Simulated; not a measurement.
# Direct or indirect: SnS2 (P-3m1)

Space group P-3m1 (No. 164). a = 3.639 Å, b = 3.639 Å, c = 5.868 Å, α = 90.00°, β = 90.00°, γ = 120.00°
```csv
atom,site,symmetry,x,y,z
Sn,1a,-3m.,0.0000,0.0000,0.0000
S,2d,3m.,0.6667,0.3333,0.7500
```

Method: PBE, independent particles, without spin-orbit coupling, line width 0.15 eV (Gaussian). The band structure gives a fundamental gap of 1.43 eV. The spectrum of vertical transitions near the edge:

```
E (eV)  Im ε, E ∥ xy  Im ε, E ∥ z
  0.96          0.00         0.00
  1.08          0.00         0.00
  1.20          0.00         0.00
  1.32          0.00         0.00
  1.44          0.00         0.00
  1.56          0.00         0.00
  1.68          0.01         0.00
  1.80          0.08         0.08
  1.92          0.40         0.64
  2.04          0.85         2.20
  2.16          1.24         4.41
  2.28          1.62         6.01
  2.40          2.06         6.73
  2.52          2.63         6.94
  2.64          3.28         6.81
  2.76          3.93         6.56
  2.88          4.65         6.40
  3.00          5.12         5.92
  3.12          5.00         4.98
  3.24          4.64         4.23
```

**Question.** Is the gap direct or indirect, and about where do vertical transitions set in?

**Answer.** Indirect, by the band path, whose least direct gap is 1.95 eV. The curves fit this: they stay near zero above 1.43 eV and rise only from about 2.0 eV, though a forbidden direct transition would look alike. Lines are broadened by 0.15 eV, which spreads the edge, and phonons, which would give weak absorption from the fundamental gap up, are left out.

Run times and hardware (PBE, SnS2, 3 atoms, k-mesh 7×7×4, cutoff 420 eV), all on 4 threads of Arm Neoverse V1, shared host:

| run | dense mesh | wall time |
| --- | --- | --- |
| SCF and bands | – | 1.1 s |
| SCF and optical response | 12×12×6 | 24 s |

[Logs are printed without paths, hosts, clocks, repeated set-up lines and the standing remarks that a program may print on its own settings, such as how far it seeks lower states.]
